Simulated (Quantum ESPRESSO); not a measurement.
# Band extrema and thermoelectric coefficients of SnO2, part 6 of 8

Aim: where do the bands of SnO2 have their extrema, how heavy are electrons and holes, and what Seebeck coefficient follows?

Quantum ESPRESSO 7.5; DFT PBEsol, scalar-relativistic, plane waves, GBRV ultrasoft pseudopotentials.

So far, gap on the ground-state mesh (eV): step 2 (a first look on a coarse mesh) 0.507; step 3 (relaxing the structure) 0.917. The relaxed cell has a = 5.100 Å (conventional setting).

## Step 7: Locating the extrema

An extremum need not lie on a mesh point. Small steps around each candidate give slope and curvature, and a Newton step moves towards the true extremum.

bands.in reads:

```
&CONTROL
  verbosity = 'high'
  calculation = 'bands'
  prefix      = 'x'
  outdir      = './tmp'
  pseudo_dir  = './pseudo'
/
&SYSTEM
  nbnd = 70
  ibrav       = 0
  nat         = 12
  ntyp        = 2
  ecutwfc     = 45.0
  ecutrho     = 270.0
  occupations = 'fixed'
/
&ELECTRONS
  diago_full_acc = .true.
  diago_thr_init = 1.0d-9
  conv_thr         = 1.0d-12
  mixing_beta      = 0.7
  electron_maxstep = 100
/
ATOMIC_SPECIES
 Sn    118.7100  Sn.upf
 O      15.9990  O.upf
CELL_PARAMETERS angstrom
     5.100342929    0.000000000    0.000000000
     0.000000000    5.100342929    0.000000000
     0.000000000    0.000000000    5.100342929
ATOMIC_POSITIONS crystal
 Sn     0.000000000   0.500000000   0.500000000
 Sn     0.500000000   0.500000000   0.000000000
 Sn     0.500000000   0.000000000   0.500000000
 Sn     0.000000000   0.000000000   0.000000000
 O      0.339738287   0.160261713   0.839738287
 O      0.160261713   0.839738287   0.339738287
 O      0.839738287   0.339738287   0.160261713
 O      0.660261713   0.660261713   0.660261713
 O      0.339738287   0.339738287   0.339738287
 O      0.160261713   0.660261713   0.839738287
 O      0.839738287   0.160261713   0.660261713
 O      0.660261713   0.839738287   0.160261713
K_POINTS crystal
 19
   0.000000000  0.125000000  0.375000000 1
   0.062500000  0.125000000  0.375000000 1
   0.000000000  0.187500000  0.375000000 1
   0.000000000  0.125000000  0.437500000 1
   0.044194174  0.169194174  0.375000000 1
   0.044194174  0.080805826  0.375000000 1
   0.044194174  0.125000000  0.419194174 1
   0.044194174  0.125000000  0.330805826 1
   0.000000000  0.169194174  0.419194174 1
   0.000000000  0.169194174  0.330805826 1
  -0.062500000  0.125000000  0.375000000 1
   0.000000000  0.062500000  0.375000000 1
   0.000000000  0.125000000  0.312500000 1
  -0.044194174  0.080805826  0.375000000 1
  -0.044194174  0.169194174  0.375000000 1
  -0.044194174  0.125000000  0.330805826 1
  -0.044194174  0.125000000  0.419194174 1
   0.000000000  0.080805826  0.330805826 1
   0.000000000  0.080805826  0.419194174 1
```

Command:

```console
OMP_NUM_THREADS=1 mpirun -n 8 pw.x -nk 8 -in bands.in > bands.out
```

What it wrote:

```text
[banner, memory and clock lines left out]
Program PWSCF v.7.5

     Atomic positions and unit cell read from directory:
     ./tmp/x.save/

     Message from routine setup:
     using ibrav=0 with symmetry is DISCOURAGED, use correct ibrav instead

     G-vector sticks info

     bravais-lattice index     =            0
     lattice parameter (alat)  =       9.6383  a.u.
     unit-cell volume          =     895.3539 (a.u.)^3
     number of atoms/cell      =           12
     number of atomic types    =            2
     number of electrons       =       104.00
     number of Kohn-Sham states=           70
     kinetic-energy cutoff     =      45.0000  Ry
     charge density cutoff     =     270.0000  Ry
     Exchange-correlation= SLA  PW   PSX  PSC
                           (   1   4  10   8   0   0   0)

     celldm(1)=   9.638251  celldm(2)=   0.000000  celldm(3)=   0.000000
     celldm(4)=   0.000000  celldm(5)=   0.000000  celldm(6)=   0.000000

     crystal axes: (cart. coord. in units of alat)
               a(1) = (   1.000000   0.000000   0.000000 )
               a(2) = (   0.000000   1.000000   0.000000 )
               a(3) = (   0.000000   0.000000   1.000000 )

     reciprocal axes: (cart. coord. in units 2 pi/alat)
               b(1) = (  1.000000  0.000000  0.000000 )
               b(2) = (  0.000000  1.000000  0.000000 )
               b(3) = (  0.000000  0.000000  1.000000 )

     PseudoPot. # 1 for Sn read from file:
     ./pseudo/Sn.upf
     Pseudo is Ultrasoft + core correction, Zval = 14.0
     Using radial grid of  891 points,  6 beta functions with:
                l(1) =   0
                l(2) =   0
                l(3) =   1
                l(4) =   1
                l(5) =   2
                l(6) =   2
     Q(r) pseudized with  8 coefficients,  rinner =    1.350   1.350   1.350
                                                       1.350   1.350

     PseudoPot. # 2 for O  read from file:
     ./pseudo/O.upf
     Pseudo is Ultrasoft + core correction, Zval =  6.0
     Using radial grid of  737 points,  5 beta functions with:
                l(1) =   0
                l(2) =   0
                l(3) =   1
                l(4) =   1
                l(5) =   2
     Q(r) pseudized with  8 coefficients,  rinner =    0.900   0.900   0.900
                                                       0.900   0.900

     atomic species   valence    mass     pseudopotential
     Sn               14.00   118.71000     Sn( 1.00)
     O                 6.00    15.99900     O ( 1.00)

     24 Sym. Ops., with inversion, found (18 have fractional translation)

   Cartesian axes

     site n.     atom                  positions (alat units)
         1        Sn     tau(   1) = (   0.0000000   0.5000000   0.5000000  )
         2        Sn     tau(   2) = (   0.5000000   0.5000000   0.0000000  )
         3        Sn     tau(   3) = (   0.5000000   0.0000000   0.5000000  )
         4        Sn     tau(   4) = (   0.0000000   0.0000000   0.0000000  )
         5        O      tau(   5) = (   0.3397383   0.1602617   0.8397383  )
         6        O      tau(   6) = (   0.1602617   0.8397383   0.3397383  )
         7        O      tau(   7) = (   0.8397383   0.3397383   0.1602617  )
         8        O      tau(   8) = (   0.6602617   0.6602617   0.6602617  )
         9        O      tau(   9) = (   0.3397383   0.3397383   0.3397383  )
        10        O      tau(  10) = (   0.1602617   0.6602617   0.8397383  )
        11        O      tau(  11) = (   0.8397383   0.1602617   0.6602617  )
        12        O      tau(  12) = (   0.6602617   0.8397383   0.1602617  )

   Crystallographic axes

     site n.     atom                  positions (cryst. coord.)
         1        Sn     tau(   1) = (  0.0000000  0.5000000  0.5000000  )
         2        Sn     tau(   2) = (  0.5000000  0.5000000  0.0000000  )
         3        Sn     tau(   3) = (  0.5000000  0.0000000  0.5000000  )
         4        Sn     tau(   4) = (  0.0000000  0.0000000  0.0000000  )
         5        O      tau(   5) = (  0.3397383  0.1602617  0.8397383  )
         6        O      tau(   6) = (  0.1602617  0.8397383  0.3397383  )
         7        O      tau(   7) = (  0.8397383  0.3397383  0.1602617  )
         8        O      tau(   8) = (  0.6602617  0.6602617  0.6602617  )
         9        O      tau(   9) = (  0.3397383  0.3397383  0.3397383  )
        10        O      tau(  10) = (  0.1602617  0.6602617  0.8397383  )
        11        O      tau(  11) = (  0.8397383  0.1602617  0.6602617  )
        12        O      tau(  12) = (  0.6602617  0.8397383  0.1602617  )

     number of k points=    19
                       cart. coord. in units 2pi/alat
        k(    1) = (   0.0000000   0.1250000   0.3750000), wk =   0.1052632
        k(    2) = (   0.0625000   0.1250000   0.3750000), wk =   0.1052632
        k(    3) = (   0.0000000   0.1875000   0.3750000), wk =   0.1052632
        k(    4) = (   0.0000000   0.1250000   0.4375000), wk =   0.1052632
        k(    5) = (   0.0441942   0.1691942   0.3750000), wk =   0.1052632
        k(    6) = (   0.0441942   0.0808058   0.3750000), wk =   0.1052632
        [...]

                       cryst. coord.
        k(    1) = (   0.0000000   0.1250000   0.3750000), wk =   0.1052632
        k(    2) = (   0.0625000   0.1250000   0.3750000), wk =   0.1052632
        k(    3) = (   0.0000000   0.1875000   0.3750000), wk =   0.1052632
        k(    4) = (   0.0000000   0.1250000   0.4375000), wk =   0.1052632
        k(    5) = (   0.0441942   0.1691942   0.3750000), wk =   0.1052632
        k(    6) = (   0.0441942   0.0808058   0.3750000), wk =   0.1052632
        [...]

     Dense  grid:    67283 G-vectors     FFT dimensions: (  54,  54,  54)

     Smooth grid:    36377 G-vectors     FFT dimensions: (  48,  48,  48)

     Dynamical RAM for                 wfc:       4.87 MB

     Dynamical RAM for     wfc (w. buffer):       4.87 MB

     Dynamical RAM for           str. fact:       2.05 MB

     Dynamical RAM for           local pot:       0.00 MB

     Dynamical RAM for          nlocal pot:      12.26 MB

     Dynamical RAM for                qrad:       2.64 MB

     Dynamical RAM for          rho,v,vnew:       6.68 MB

     Dynamical RAM for           G-vectors:       4.13 MB

     Dynamical RAM for          h,s,v(r/c):       0.90 MB

     Dynamical RAM for          <psi|beta>:       0.19 MB

     Dynamical RAM for                 psi:       9.75 MB

     Dynamical RAM for                hpsi:       9.75 MB

     Dynamical RAM for                spsi:       9.75 MB

     Dynamical RAM for      wfcinit/wfcrot:       9.86 MB

     Dynamical RAM for           addusdens:      25.79 MB

     Check: negative core charge=   -0.000003

     The potential is recalculated from file :
     ./tmp/x.save/charge-density

     Starting wfcs are   68 randomized atomic wfcs +    2 random wfcs

     Band Structure Calculation
     Davidson diagonalization with overlap

     Computing kpt #:     1  of     3 on this pool

     Computing kpt #:     2  of     3 on this pool

     Computing kpt #:     3  of     3 on this pool

     ethr =  1.00E-09,  avg # of iterations = 40.2

     End of band structure calculation

          k = 0.0000 0.1250 0.3750 (  4563 PWs)   bands (ev):

   -10.0224  -9.9606  -9.9341  -9.6319  -9.5715  -9.4829  -9.3441  -9.3259
    -9.2366  -9.2114  -9.2051  -9.1929  -9.1605  -9.1567  -9.1403  -9.1084
    -9.0930  -9.0871  -9.0770  -9.0737  -7.7621  -7.0958  -6.0232  -5.7359
    -5.4913  -5.0237  -4.7773  -4.6356   3.0237   3.1095   4.4548   5.4525
     5.5289   5.6523   6.2656   6.8558   6.9404   7.3800   7.4203   8.3259
     8.5260   8.7822   8.9360   9.2208   9.3084   9.3735   9.7206   9.8515
    10.0798  10.3388  10.6237  10.6769  13.9974  15.4789  15.7566  16.0692
    18.2958  18.6627  19.1505  19.4670  19.9171  20.2543  20.5318  20.9575
    22.5236  22.6331  22.6831  23.1088  23.7883  23.8688

          k = 0.0625 0.1250 0.3750 (  4566 PWs)   bands (ev):

   -10.0253  -9.9596  -9.9228  -9.6306  -9.5820  -9.4945  -9.3392  -9.3205
    -9.2369  -9.2134  -9.2060  -9.1939  -9.1595  -9.1555  -9.1407  -9.1086
    -9.0931  -9.0880  -9.0775  -9.0738  -7.7492  -7.0812  -6.0100  -5.7704
    -5.4775  -5.0603  -4.7688  -4.6369   3.0425   3.1291   4.4201   5.3804
     5.5848   5.7615   6.2693   6.8006   6.9108   7.3695   7.4563   8.2898
     8.5690   8.7644   8.9733   9.1433   9.2524   9.4824   9.7179   9.8305
    10.0796  10.3468  10.6020  10.6628  14.0308  15.4785  15.7590  16.0539
    18.3057  18.6818  19.1368  19.4430  19.9137  20.3105  20.4633  21.0495
    22.4647  22.6676  22.6837  23.1027  23.7502  23.9110

          k = 0.0000 0.1875 0.3750 (  4562 PWs)   bands (ev):

[...]
22.3917  22.6094  22.7420  23.0379  23.7345  23.8190

          k = 0.0000 0.1250 0.4375 (  4554 PWs)   bands (ev):

[...]
22.4553  22.5011  22.6923  22.9949  23.9832  24.0415

     [... levels at further points cut ...]
          k = 0.0000 0.0808 0.4192 (  4566 PWs)   bands (ev):

    -9.9955  -9.9641  -9.8904  -9.6847  -9.5735  -9.5307  -9.3252  -9.3105
    -9.2329  -9.2157  -9.2041  -9.1942  -9.1595  -9.1563  -9.1369  -9.1163
    -9.0946  -9.0914  -9.0743  -9.0725  -7.6958  -7.2657  -5.8626  -5.6298
    -5.5289  -5.1510  -4.7368  -4.6598   2.9587   3.0101   4.7693   5.4706
     5.5121   5.5809   6.3865   6.7418   7.0040   7.2931   7.2946   8.0351
     8.6537   8.9163   9.0389   9.1906   9.2106   9.3765   9.8108   9.8945
    10.1176  10.2833  10.6390  10.6700  14.1978  15.2010  15.7498  15.9778
    18.4231  18.6026  19.2390  19.4582  20.0057  20.3888  20.6138  20.7119
    22.4952  22.5204  22.7090  23.0723  23.9755  23.9955

     XML data file, pseudopotentials, collected wavefunctions
```

Run time: 17 s. Hardware: 8 MPI ranks of Arm Neoverse V2, shared host; peak memory 0.11 GiB.

## Step 8: Locating the extrema

bands.in reads:

```
&CONTROL
  verbosity = 'high'
  calculation = 'bands'
  prefix      = 'x'
  outdir      = './tmp'
  pseudo_dir  = './pseudo'
/
&SYSTEM
  nbnd = 70
  ibrav       = 0
  nat         = 12
  ntyp        = 2
  ecutwfc     = 45.0
  ecutrho     = 270.0
  occupations = 'fixed'
/
&ELECTRONS
  diago_full_acc = .true.
  diago_thr_init = 1.0d-9
  conv_thr         = 1.0d-12
  mixing_beta      = 0.7
  electron_maxstep = 100
/
ATOMIC_SPECIES
 Sn    118.7100  Sn.upf
 O      15.9990  O.upf
CELL_PARAMETERS angstrom
     5.100342929    0.000000000    0.000000000
     0.000000000    5.100342929    0.000000000
     0.000000000    0.000000000    5.100342929
ATOMIC_POSITIONS crystal
 Sn     0.000000000   0.500000000   0.500000000
 Sn     0.500000000   0.500000000   0.000000000
 Sn     0.500000000   0.000000000   0.500000000
 Sn     0.000000000   0.000000000   0.000000000
 O      0.339738287   0.160261713   0.839738287
 O      0.160261713   0.839738287   0.339738287
 O      0.839738287   0.339738287   0.160261713
 O      0.660261713   0.660261713   0.660261713
 O      0.339738287   0.339738287   0.339738287
 O      0.160261713   0.660261713   0.839738287
 O      0.839738287   0.160261713   0.660261713
 O      0.660261713   0.839738287   0.160261713
K_POINTS crystal
 19
   0.000000000  0.129431366  0.379588884 1
   0.020833333  0.129431366  0.379588884 1
   0.000000000  0.150264699  0.379588884 1
   0.000000000  0.129431366  0.400422218 1
   0.014731391  0.144162757  0.379588884 1
   0.014731391  0.114699974  0.379588884 1
   0.014731391  0.129431366  0.394320276 1
   0.014731391  0.129431366  0.364857493 1
   0.000000000  0.144162757  0.394320276 1
   0.000000000  0.144162757  0.364857493 1
  -0.020833333  0.129431366  0.379588884 1
   0.000000000  0.108598032  0.379588884 1
   0.000000000  0.129431366  0.358755551 1
  -0.014731391  0.114699974  0.379588884 1
  -0.014731391  0.144162757  0.379588884 1
  -0.014731391  0.129431366  0.364857493 1
  -0.014731391  0.129431366  0.394320276 1
   0.000000000  0.114699974  0.364857493 1
   0.000000000  0.114699974  0.394320276 1
```

What it wrote:

```text
[banner, memory and clock lines left out]
Program PWSCF v.7.5

     Atomic positions and unit cell read from directory:
     ./tmp/x.save/

     Message from routine setup:
     using ibrav=0 with symmetry is DISCOURAGED, use correct ibrav instead

     G-vector sticks info

     bravais-lattice index     =            0
     lattice parameter (alat)  =       9.6383  a.u.
     unit-cell volume          =     895.3539 (a.u.)^3
     number of atoms/cell      =           12
     number of atomic types    =            2
     number of electrons       =       104.00
[...]
k = 0.0000 0.1503 0.3796 (  4562 PWs)   bands (ev):

[...]
22.4862  22.6107  22.6902  23.0755  23.7847  23.8578

          k = 0.0000 0.1294 0.4004 (  4562 PWs)   bands (ev):

[...]
22.5497  22.5838  22.6065  23.0611  23.8811  23.9120

     [... levels at further points cut ...]
          k = 0.0000 0.1147 0.3943 (  4568 PWs)   bands (ev):

[...]
10.0971  10.3145  10.6321  10.6761  14.0992  15.3697  15.7491  16.0275
    18.3365  18.6332  19.1795  19.4596  19.9677  20.3277  20.5837  20.8608
    22.5701  22.5934  22.6139  23.0863  23.8689  23.9111

     XML data file, pseudopotentials, collected wavefunctions
```

The job ended after 17 s (8 MPI ranks; peak memory 0.11 GiB; 2.3 min of CPU time).

[end of part 6 of 8]

[Launcher and loader lines and one remark on files are left out of these logs.]

[Logs are printed without paths, hosts, clocks, repeated set-up lines and the standing remarks that a program may print on its own settings, such as how far it seeks lower states.]

[Hosts, paths, dates, database ids (printed as entryN), source tags and the programs' standing remarks are cut or masked in the printed files.]
